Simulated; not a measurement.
**GeP (F-43m): following an unstable mode**

Aim: this structure of GeP (F-43m) is to be tested for unstable modes, and one is followed downhill.

Main program and level: unnamed code; DFT PBEsol, scalar-relativistic, plane waves, PAW; PAW set soft_1.

## (1) Set-up

It takes space group F-43m (No. 216, cubic). The conventional cell has a = 5.609 Å, b = 5.609 Å, c = 5.609 Å, α = 90.00°, β = 90.00°, γ = 90.00°. Ge has 4 P at 2.43 Å nearest. Nearest to P lie 4 Ge at 2.43 Å. Farther neighbours are not listed.

## (2) The dispersion

The cell comes from relaxations at this level that are not shown. Stability and thermal properties need the whole zone. Linear response on a 4×4×4 q mesh gives force constants as far as a supercell of that size would.

Input file input.yaml:

```yaml
crystal:
  lattice:
    - [0.0, 2.8042819931, 2.8042819931]
    - [2.8042819931, 0.0, 2.8042819931]
    - [2.8042819931, 2.8042819931, 0.0]
  atoms:
    - { symbol: Ge, position: [0.0, 0.0, 0.0] }
    - { symbol: P, position: [0.75, 0.75, 0.75] }
kpoints:
  mp_grid: { grid: [12, 12, 12] }
hamiltonian:
  xc: pbesol
  pseudopotentials: { kind: paw, paw: { folder: soft_1 }, xc_functional: pbe }
scf:
  occupations: { method: methfessel_paxton, width: 0.2 }
output:
  eigenvalues: true
phonons:
  method: dfpt
  qmesh: [4, 4, 4]
  temperatures: { t_max: 1000, t_step: 50 }
  qpath:
    path:
      - [[0.0, 0.0, 0.0], [-0.5, -0.5, 0.0], [-0.375, -0.375, 0.25]]
      - [[-0.375, 0.0, 0.375], [0.0, 0.0, 0.0], [0.0, 0.0, 0.5], [-0.5, -0.25, 0.25], [-0.5, -0.5, 0.0]]
    npoints: 10
```

Command:

```
dft run input.yaml --threads 4 --pin off --max-ram 10240MiB --backend cpu --events-out ev --progress --plain --runs-dir out
```

Numbers of over 12 decimals in the logs are rounded to 6 here.

The log of the run:

```text
Engine: dft, aarch64-unknown-linux-gnu
Pseudopotentials: kind: paw
Pseudopotential: Ge, paw, valence charge 14, recommended cutoff 420 eV (normal), soft_1/Ge.paw
Pseudopotential: P, paw, valence charge 5, recommended cutoff 420 eV (normal), soft_1/P.paw
Functional definition: PBEsol
  exchange = pbesol_x
  correlation = pbesol_c
Crystal: 2 atoms, lattice volume = 44.106 Å³
Basis set: ecut = 420 eV, 869 PW (Γ), exchange–correlation on 54×54×54 points (8 copies of the dense FFT grid, shifted against one another)
Bands: 14, of which v1, the nominal top of the filled ones, is band 10 counted from 1 (9 counted from 0)
Symmetry: 24 space group operations
k-points: 72 of 1728 (time reversal used)
Non-local potential: Ge, projectors of the file, l = 0: 2, l = 1: 2, l = 2: 3, l = 3: 1
Non-local potential: P, projectors of the file, l = 0: 2, l = 1: 2, l = 2: 1
PAW form: soft (Blöchl's): semilocal exchange-correlation on the pseudo side does not see the compensation charge
PAW frozen core: Ge, regenerated for the run's functional, and the local potential with it (the file was generated under x = pbe(κ = 0.804, μ = 0.219515), c = pbe(β = 0.066725))
PAW frozen core: P, regenerated for the run's functional, and the local potential with it (the file was generated under x = pbe(κ = 0.804, μ = 0.219515), c = pbe(β = 0.066725))
PAW one-centre angular grid: Ge, 590 points (default); XC on 64 Gauss nodes
PAW one-centre angular grid: P, 110 points (default); XC on 64 Gauss nodes
Initial density: superposition of atomic densities (chi_scale 0.1, normalization cell, long waves kept (reshape's long-wave potential 0.00 eV rms))
Initial wavefunctions: pseudopotential atomic-orbital guess
Functional: x = pbesol(κ = 0.804, μ = 0.123457), c = pbesol(β = 0.046)
SCF iter   1: F=—  HF=-4993.091384 eV  |F-HF|=—  |Δ(HF+E_count)|=         —  Δρ=2.97e-2  dr2=3.62e-1  ethr=3.10e-3  ⟨swp⟩=6.0  Hψ=6500  notcnv=0
preconditioner: auto → Kerker (q_TF=auto, 2.371 Å⁻¹)  [metal: Δε(μ)=0.008 eV  Ē_g=10.324 eV  σ=0.200 eV  W_gap=0.04  n_scr=14 (ndim 8)  ℏωp=16.8 eV  f_vac=0.000  D(μ)=2.10/eV (n_scr^D=14)]
SCF iter   2: F=—  HF=-4993.033750 eV  |F-HF|=—  |Δ(HF+E_count)|=   5.76e-2  S|Δr|=    0.00e0  Δρ=1.84e-2  dr2=1.42e-1  ethr=1.90e-3  ⟨swp⟩=1.0  Hψ=1585  notcnv=0
SCF iter   3: F=—  HF=-4992.996428 eV  |F-HF|=—  |Δ(HF+E_count)|=   3.73e-2  S|Δr|=    0.00e0  Δρ=2.30e-3  dr2=4.55e-3  ethr=7.47e-4  ⟨swp⟩=1.5  Hψ=1138  notcnv=0
SCF iter   4: F=—  HF=-4992.996466 eV  |F-HF|=—  |Δ(HF+E_count)|=   3.89e-5  S|Δr|=    0.00e0  Δρ=1.23e-3  dr2=9.41e-4  ethr=2.39e-5  ⟨swp⟩=2.0  Hψ=1610  notcnv=0
SCF iter   5: F=—  HF=-4992.996687 eV  |F-HF|=—  |Δ(HF+E_count)|=   2.20e-4  S|Δr|=    0.00e0  Δρ=6.01e-4  dr2=1.29e-4  ethr=4.95e-6  ⟨swp⟩=2.0  Hψ=1703  notcnv=0
SCF iter   6: F=—  HF=-4992.996612 eV  |F-HF|=—  |Δ(HF+E_count)|=   7.53e-5  S|Δr|=    0.00e0  Δρ=1.16e-4  dr2=3.08e-6  ethr=6.79e-7  ⟨swp⟩=2.0  Hψ=1706  notcnv=0
SCF iter   7: F=—  HF=-4992.996619 eV  |F-HF|=—  |Δ(HF+E_count)|=   7.85e-6  S|Δr|=    0.00e0  Δρ=2.55e-5  dr2=2.43e-7  ethr=1.62e-8  ⟨swp⟩=2.7  Hψ=1820  notcnv=0
SCF iter   8: F=—  HF=-4992.996618 eV  |F-HF|=—  |Δ(HF+E_count)|=   1.78e-6  S|Δr|=    0.00e0  Δρ=5.52e-6  dr2=1.89e-8  ethr=1.28e-9  ⟨swp⟩=2.3  Hψ=1377  notcnv=0
SCF iter   9: F=—  HF=-4992.996618 eV  |F-HF|=—  |Δ(HF+E_count)|=   7.43e-9  S|Δr|=    0.00e0  Δρ=1.77e-6  dr2=2.43e-9  ethr=9.95e-11  ⟨swp⟩=2.3  Hψ=1258  notcnv=0
SCF iter  10: F=—  HF=-4992.996618 eV  |F-HF|=—  |Δ(HF+E_count)|=   1.13e-9  S|Δr|=    0.00e0  Δρ=4.07e-7  dr2=4.36e-11  ethr=1.28e-11  ⟨swp⟩=2.8  Hψ=1685  notcnv=0
SCF iter  11: F=-4992.996618 eV  HF=-4992.996618 eV  |F-HF|=9.09e-13  |Δ(HF+E_count)|=  4.09e-11  S|Δr|=    0.00e0  Δρ=6.80e-8  dr2=1.51e-12  ethr=1.00e-12  ⟨swp⟩=7.3  Hψ=5139  notcnv=0
SCF 1 converged in 11 iterations: F = -4992.996618 eV  dr2 = 1.51e-12
  greatest PAW one-centre occupation: 0.998 electrons in one spin orbital (limit 2), on the Ge atom at site 0 (counted from 0), in its partial waves of l = 2
phonons: the bands overlap, so this run is a metal and interpolates without the dipole-dipole term. If the crystal is really an insulator or semiconductor, its LO-TO splitting is missing
NSCF: frozen V_eff on 72 k-points
NSCF: frozen V_eff on 163 k-points
DFPT response loops at q = (0, 0, 0) (fractional): preconditioner auto → Kerker (q_TF=auto, 2.371 Å⁻¹) (partly filled bands, converged f_vac=0.000); β = 1.00, the filter's whole step (`scf.mixing.beta` (0.50) is not read by the response loops under this deck's `scf.mixing.preconditioner`; to damp them name `kerker` or `kerker_dos`, under which they read `scf.mixing.beta`, and type it under 1.00, their step now; both keys bind the ground state too); Broyden in place of MSR1
NSCF: frozen V_eff on 1872 k-points
DFPT response loops at q = (0, 0, 0.25) (fractional): mixed as the last ones told, above
NSCF: frozen V_eff on 952 k-points
DFPT response loops at q = (0, 0, -0.5) (fractional): mixed as the last ones told, above
NSCF: frozen V_eff on 1020 k-points
DFPT response loops at q = (0, 0.25, 0.25) (fractional): mixed as the last ones told, above
NSCF: frozen V_eff on 3456 k-points
DFPT response loops at q = (0, 0.25, -0.5) (fractional): mixed as the last ones told, above
NSCF: frozen V_eff on 1872 k-points
DFPT response loops at q = (0, 0.25, -0.25) (fractional): mixed as the last ones told, above
NSCF: frozen V_eff on 560 k-points
DFPT response loops at q = (0, -0.5, -0.5) (fractional): mixed as the last ones told, above
NSCF: frozen V_eff on 1020 k-points
DFPT response loops at q = (0.25, -0.5, -0.25) (fractional): mixed as the last ones told, above
SCF converged after 11 iterations
Stability not checked: this state was not tested for a lower state beside it, because cold or Methfessel-Paxton smearing, or corrected tetrahedra, fill the levels in a way that the test cannot read (fill_not_monotonic; see scf.lower_state_search)
Free energy (F): -4992.996618 eV
Harris-Foulkes:  -4992.996618 eV  (|F-HF|=9.09e-13)
Internal energy: -4992.991858 eV  (E = F + TS)
E sigma→0 (E₀):  -4992.995428 eV
Entropy (-TS):   -0.004760 eV (-2.380 meV/atom)
Fermi energy:    7.821705 eV
--- Per-component energies (eV) ---
  E_band       = -163.526014
  E_kinetic    = 159.643917
  E_local      = -2453.471198  (includes V_loc(G=0)·N_el)
  E_nonlocal   = 250.565494
  E_hartree    = 1150.272532
  E_xc         = -142.659066
  E_vxc        = -125.334244  (∫ρ·V_xc dr)
  E_paw        = -2513.448531  (= ΣΔE_a)
  E_vpaw       = -295.475067  (= ΣTr[D̂ρ^β])
  E_aug_tail   = 0.000018  (compensation charges beyond the density's cutoff)
  E_ewald      = -1444.859058
  E_core_change = 0.964034  (= ΣΔE_core)
  E_smearing   = -0.004760  (= −TS)
  E_closure    = -0.000000  (closes the sum)
  Σ components = -4992.996618   (vs F -4992.996618, Δ=0.00e0)
--- Band table (eV; the first three rows and the last of 72) ---
  k-point 0: bands = [... 6 lower, 5.5142, 5.6647, 5.6647, 5.6647, 8.9333, 8.9333, 8.9333, 13.4870]
  k-point 1: bands = [... 6 lower, 4.2168, 5.5546, 5.5546, 6.5944, 9.0986, 9.0986, 9.1328, 13.8834]
  k-point 2: bands = [... 6 lower, 2.7740, 5.2992, 5.2992, 6.8644, 9.4767, 9.4767, 9.9532, 14.6314]
  k-point 71: bands = [... 6 lower, -1.8672, 2.4992, 2.5726, 9.7185, 10.4784, 10.8126, 11.4457, 16.0856]
--- Phonons (Γ-DFPT): 2 representative perturbations + reference (Σ response iterations 6) ---
  ASR residual: 1.183e-5 → 0.000e0 eV/Å²; symmetrization residual: 1.849e-6 eV/Å²
  ASR residual per site (eV/Å²): 1.18e-5 4.63e-6
  Γ frequencies (cm⁻¹): 0.00 0.00 0.00 245.91 245.91 245.91
--- Phonons (arbitrary-q DFPT): 8 irreducible q on the 4×4×4 mesh ---
  q = [0.0000, 0.0000, 0.0000] (star 1, of the zone-centre solve; hermiticity 7.66e-7, symmetrization 4.27e-12): -0.00 -0.00 0.00 245.91 245.91 245.91
  q = [0.0000, 0.0000, 0.2500] (star 8, 2 solved perturbations on 936 of 1728 k-point pairs; hermiticity 5.50e-7, symmetrization 1.56e-12): -115.50 -39.85 -39.85 202.64 259.12 259.12
  q = [0.0000, 0.0000, -0.5000] (star 4, 2 solved perturbations on 476 of 1728 k-point pairs; hermiticity 7.47e-7, symmetrization 1.30e-12): -21.48 -21.48 122.21 128.05 262.01 262.01
  q = [0.0000, 0.2500, 0.2500] (star 6, 4 solved perturbations in 1608 linear systems a pass and spin channel, the states on 510 of 1728 k-point pairs; hermiticity 4.95e-7, symmetrization 1.29e-12): -87.64 -62.88 -62.88 149.76 261.39 261.39
  q = [0.0000, 0.2500, -0.5000] (star 24, 4 solved perturbations in 5328 linear systems a pass and spin channel, the states on 1728 of 1728 k-point pairs; hermiticity 7.49e-7, symmetrization 5.48e-13): -100.30 -55.64 79.51 141.70 190.02 234.11
  q = [0.0000, 0.2500, -0.2500] (star 12, 4 solved perturbations in 2892 linear systems a pass and spin channel, the states on 936 of 1728 k-point pairs; hermiticity 7.40e-7, symmetrization 8.02e-13): -121.13 -66.96 -45.89 162.10 186.26 251.13
  q = [0.0000, -0.5000, -0.5000] (star 3, 4 solved perturbations in 886 linear systems a pass and spin channel, the states on 280 of 1728 k-point pairs; hermiticity 1.49e-6, symmetrization 1.38e-12): 46.72 46.72 132.30 159.33 232.49 232.49
  q = [0.2500, -0.5000, -0.2500] (star 6, 4 solved perturbations in 1544 linear systems a pass and spin channel, the states on 510 of 1728 k-point pairs; hermiticity 1.04e-6, symmetrization 1.34e-12): -120.20 -83.36 69.04 146.26 163.00 187.60
  sum rule: each row above includes the acoustic sum rule's correction from the zone centre's row sums; it moved no ω² by more than (0.21 cm⁻¹)²
  mesh force constants: q→R imaginary residual 6.76e-18; ASR residual 1.183e-5 → 0.000e0 eV/Å²; symmetrization residual 3.553e-15 eV/Å²
  interpolated dispersion: 62 rows × 6 modes
  density of states and harmonic sums: on the 20×20×20 q-mesh, interpolated from the force constants of a 4×4×4 supercell (no non-analytic term)
  largest difference from the sums on the solved wave vectors: F 1.43e-2 eV, S 1.51e-5 and C_V 3.29e-6 eV/K
  zero-point energy: 0.040242 eV/cell   skipped modes (ω ≤ 0): 600, of them read as no rigid motion or as one in doubt: 597 (2.343e0 modes/cell left out, lowest -121.13 cm⁻¹)   left out of the sums: 3.91e-1 of the cell's modes: C_V's classical limit lies that fraction below 3 k_B per atom; for a crystal, a wire or a layer, F and S can be off by more, and a phonons.interpolated_qmesh denser along its periods is the remedy for the sampling
```

Wall time 3.3 min (4 threads of Arm Neoverse V2, shared host); peak memory 2.5 GiB; 13 min of CPU time.

The column dr2 measures how far the density is from self-consistency, as an energy; F and HF (Harris–Foulkes) agree once it is small.

Numbers from this step:

```yaml
volume_per_atom: 22.05 Å³
gap_on_the_k_mesh: 0 eV
sum_rule_residual_before_enforcement: 1.18e-5 eV/Å²
lowest_frequency_on_the_path: -122.7 cm⁻¹
point_group: -43m
highest_frequency_on_the_path_or_at_a_solved_wavevector: 264.1 cm⁻¹
highest_optical_mode_at_the_zone_centre_no_lo_to_term: 245.9 cm⁻¹
lowest_optical_zone_centre_mode: 245.9 cm⁻¹
lowest_mode_on_the_q_mesh_acoustic_modes_at_gamma_apart: -121.1 cm⁻¹
```

Frequencies (cm⁻¹) solved at each irreducible wavevector; negative means imaginary. Frequencies by wavevector, by row:

| q in reciprocal lattice units | star | mode 1 | mode 2 | mode 3 | mode 4 | mode 5 | mode 6 |
| --- | --- | --- | --- | --- | --- | --- | --- |
| 0 0 0 | 1 | 0 | 0 | 0 | 245.9 | 245.9 | 245.9 |
| 0 0 0.25 | 8 | -115.5 | -39.9 | -39.9 | 202.6 | 259.1 | 259.1 |
| 0 0 -0.5 | 4 | -21.5 | -21.5 | 122.2 | 128.1 | 262 | 262 |
| 0 0.25 0.25 | 6 | -87.6 | -62.9 | -62.9 | 149.8 | 261.4 | 261.4 |
| 0 0.25 -0.5 | 24 | -100.3 | -55.6 | 79.5 | 141.7 | 190 | 234.1 |
| 0 0.25 -0.25 | 12 | -121.1 | -67 | -45.9 | 162.1 | 186.3 | 251.1 |
| 0 -0.5 -0.5 | 3 | 46.7 | 46.7 | 132.3 | 159.3 | 232.5 | 232.5 |
| 0.25 -0.5 -0.25 | 6 | -120.2 | -83.4 | 69 | 146.3 | 163 | 187.6 |

Interpolated from a 4×4×4 q mesh. Phonon branches along the path, in cm⁻¹:

| point | branch 1 | branch 2 | branch 3 | branch 4 | branch 5 | branch 6 |
| --- | --- | --- | --- | --- | --- | --- |
| Γ | 0 | 0 | 0 | 246 | 246 | 246 |
| halfway | -88 | -63 | -63 | 150 | 261 | 261 |
| X | 47 | 47 | 132 | 159 | 232 | 232 |
| halfway | -18 | -7 | 135 | 140 | 202 | 228 |
| U | -70 | -68 | -19 | 145 | 160 | 227 |
| jump to K | -70 | -68 | -19 | 145 | 160 | 227 |
| halfway | -108 | -72 | -35 | 200 | 218 | 256 |
| Γ | 0 | 0 | 0 | 246 | 246 | 246 |
| halfway | -116 | -40 | -40 | 203 | 259 | 259 |
| L | -22 | -22 | 122 | 128 | 262 | 262 |
| halfway | -95 | -74 | 53 | 134 | 195 | 230 |
| W | -120 | -83 | 69 | 146 | 163 | 188 |
| halfway | -63 | -43 | 123 | 144 | 191 | 210 |
| X | 47 | 47 | 132 | 159 | 232 | 232 |

The phonon branches as a text plot (rows in cm⁻¹):

```
    256 | *******            *********   ************
    240 |**      *****      *    *   *****         * *
    224 |  *          ******    * ***     *         * **      ***
    208 |              *        **         **        *  *    **
    192 |   *                  *             *        *  ****
    175 |    **         *    ***              *        **   **
    159 |            **  ******                *         ***   **
    143 |      **   *  ******                   *      ********
    127 |        *******                         ******       ***
    111 |         **    *                         **         *
     95 |                                       *   *       *
     79 |                                            *     *
     63 |        *       *                               **
     47 |           ***                        *      *        **
     30 |         **                                   *       *
     14 |                         ****                  *
     -2 |*             *         *    **
    -18 | *            *  *             **      ***           *
    -34 | *      *              *    *  * ******  **          *
    -50 |  *    *       *    ***    *              **        *
    -66 |   *****        ** *** * ***    *    *     ***     *
    -82 |    ***           **    *                   * ***** *
    -99 |                  *     ***      *  *        **    *
   -115 |                   *****          **           ****
         Γ           X  U|K            Γ         L        W     X
```

Symmetry leaves 8 wavevectors to solve. The lowest mode among them, the acoustic zeros apart, lies at q = (0, 0.25, -0.25) and is imaginary, 121.1i cm⁻¹, so the energy falls along it.

## (3) The mode frozen in, largest atomic shift 0 Å

The mode followed lies at q = (0, 0.25, -0.25) with frequency 121.1i cm⁻¹, the softest among the wavevectors solved. At small amplitude the distorted cell has space group no. 25 by a symmetry search on the positions. The undistorted cell that holds it gives the zero of energy on the same k mesh.

System of this step: GeP. It takes space group F-43m (No. 216, cubic). Conventional cell: a = 5.609 Å, b = 5.609 Å, c = 5.609 Å, α = 90.00°, β = 90.00°, γ = 90.00°. Nearest to Ge lie 4 P at 2.43 Å. Nearest to P lie 4 Ge at 2.43 Å. Farther neighbours are not listed.

input.yaml, the sections that differ from step 2:

```yaml
crystal:
  lattice:
    - [0.0, 2.8042819931, 2.8042819931]
    - [-5.6085639862, 0.0, 0.0]
    - [0.0, -5.6085639862, 5.6085639862]
  atoms:
    - { symbol: Ge, position: [0.0, 1.0, 0.0] }
    - { symbol: Ge, position: [0.0, 0.0, 0.5] }
    - { symbol: Ge, position: [0.5, 0.5, 0.25] }
    - { symbol: Ge, position: [0.5, 0.5, 0.75] }
    - { symbol: P, position: [0.5, 0.25, 0.0] }
    - { symbol: P, position: [0.5, 0.25, 0.5] }
    - { symbol: P, position: [0.0, 0.75, 0.25] }
    - { symbol: P, position: [0.0, 0.75, 0.75] }
kpoints:
  mp_grid: { grid: [10, 6, 6] }
output:
  forces: true
  stress: true
  eigenvalues: true
# hamiltonian, scf: as in step 2
# phonons: removed
```

The log of the run:

```text
[...]
Crystal: 8 atoms, lattice volume = 176.423 Å³
Basis set: ecut = 420 eV, 3449 PW (Γ), exchange–correlation on 54×80×108 points (8 copies of the dense FFT grid, shifted against one another)
Bands: 46, of which v1, the nominal top of the filled ones, is band 38 counted from 1 (37 counted from 0)
Symmetry: 16 space group operations
[...]
k-point 0: bands = [... 34 lower, 5.6601, 5.6614, 5.6631, 7.1534, 7.2788, 8.0497, 8.0497, 8.9309, ... 4 higher]
  k-point 1: bands = [... 34 lower, 5.4864, 5.6314, 6.4995, 7.2459, 7.6722, 7.9614, 7.9820, 8.9732, ... 4 higher]
  k-point 2: bands = [... 34 lower, 5.1460, 5.5409, 7.1060, 7.3716, 7.7705, 7.7807, 8.7399, 9.1240, ... 4 higher]
  k-point 95: bands = [... 34 lower, 3.8725, 3.8725, 8.3008, 8.3008, 8.3008, 8.3008, 9.7776, 9.7776, ... 4 higher]
[key lines of the parts left out:]
SCF converged after 8 iterations
Free energy (F): -19972.002565 eV
Fermi energy:    7.825150 eV
P = ⅓ Tr σ = -0.1722 GPa (-1.722 kbar)
```

The job ended after 19 s (4 threads; peak memory 0.79 GiB).

Numbers from this step:

| Item | Value |
| --- | --- |
| pressure | -0.1722 GPa |
| energy from the undistorted cell | 0 meV/atom |

The run ends at a pressure of -0.17 GPa, with forces up to 0.031 eV/Å.

## (4) The mode frozen in, largest atomic shift 0.22 Å

The atoms are moved along the unstable eigenvector, the largest shift by 0.22 Å, with the cell fixed.

input.yaml, the sections that differ from step 3:

```yaml
crystal:
  lattice:
    - [0.0, 2.8042819931, 2.8042819931]
    - [-5.6085639862, 0.0, 0.0]
    - [0.0, -5.6085639862, 5.6085639862]
  atoms:
    - { symbol: Ge, position: [0.0, 1.0, 0.0057778968] }
    - { symbol: Ge, position: [0.0, 0.0, 0.4942221032] }
    - { symbol: Ge, position: [0.5, 0.486273967, 0.25] }
    - { symbol: Ge, position: [0.5, 0.513726033, 0.75] }
    - { symbol: P, position: [0.5, 0.25, -0.0009882972] }
    - { symbol: P, position: [0.5, 0.25, 0.5009882972] }
    - { symbol: P, position: [0.0, 0.710774273, 0.25] }
    - { symbol: P, position: [0.0, 0.789225727, 0.75] }
# kpoints, hamiltonian, scf, output: as in step 3
```

The log of the run:

```text
[...]
Crystal: 8 atoms, lattice volume = 176.423 Å³
Basis set: ecut = 420 eV, 3449 PW (Γ), exchange–correlation on 54×80×108 points (8 copies of the dense FFT grid, shifted against one another)
Bands: 46, of which v1, the nominal top of the filled ones, is band 38 counted from 1 (37 counted from 0)
Symmetry: 4 space group operations
[...]
k-points: 96 of 360 (time reversal used)
[...]
k-point 0: bands = [... 34 lower, 5.6918, 5.7008, 5.7944, 7.0832, 7.1764, 8.0425, 8.2159, 8.8213, ... 4 higher]
  k-point 1: bands = [... 34 lower, 5.5156, 5.7779, 6.5085, 7.1149, 7.5876, 7.9622, 8.1741, 8.8697, ... 4 higher]
  k-point 2: bands = [... 34 lower, 5.0472, 5.7363, 7.1002, 7.1938, 7.7565, 7.9187, 8.7319, 9.0334, ... 4 higher]
  k-point 95: bands = [... 34 lower, 3.9499, 4.0824, 7.9963, 8.1953, 8.2390, 8.6306, 9.6998, 9.7287, ... 4 higher]
[key lines of the parts left out:]
SCF converged after 10 iterations
Free energy (F): -19972.051196 eV
Fermi energy:    7.794810 eV
P = ⅓ Tr σ = 0.1937 GPa (1.937 kbar)
```

The job ended after 22 s (4 threads; peak memory 0.79 GiB).

Numbers from this step:

| Quantity | Value |
| --- | --- |
| pressure | 0.1937 GPa |
| energy from the undistorted cell | -6.645 meV/atom |

The energy, extrapolated to zero smearing, is -6.64 meV/atom against the undistorted cell.

The run ends at a pressure of 0.19 GPa, with forces up to 0.37 eV/Å.

(Part 1 of 3 ends here.)

[Logs are printed without paths, hosts, clocks, repeated set-up lines and the standing remarks that a program may print on its own settings, such as how far it seeks lower states.]

[Hosts, paths, dates, database ids (printed as entryN), source tags and the programs' standing remarks are cut or masked in the printed files.]
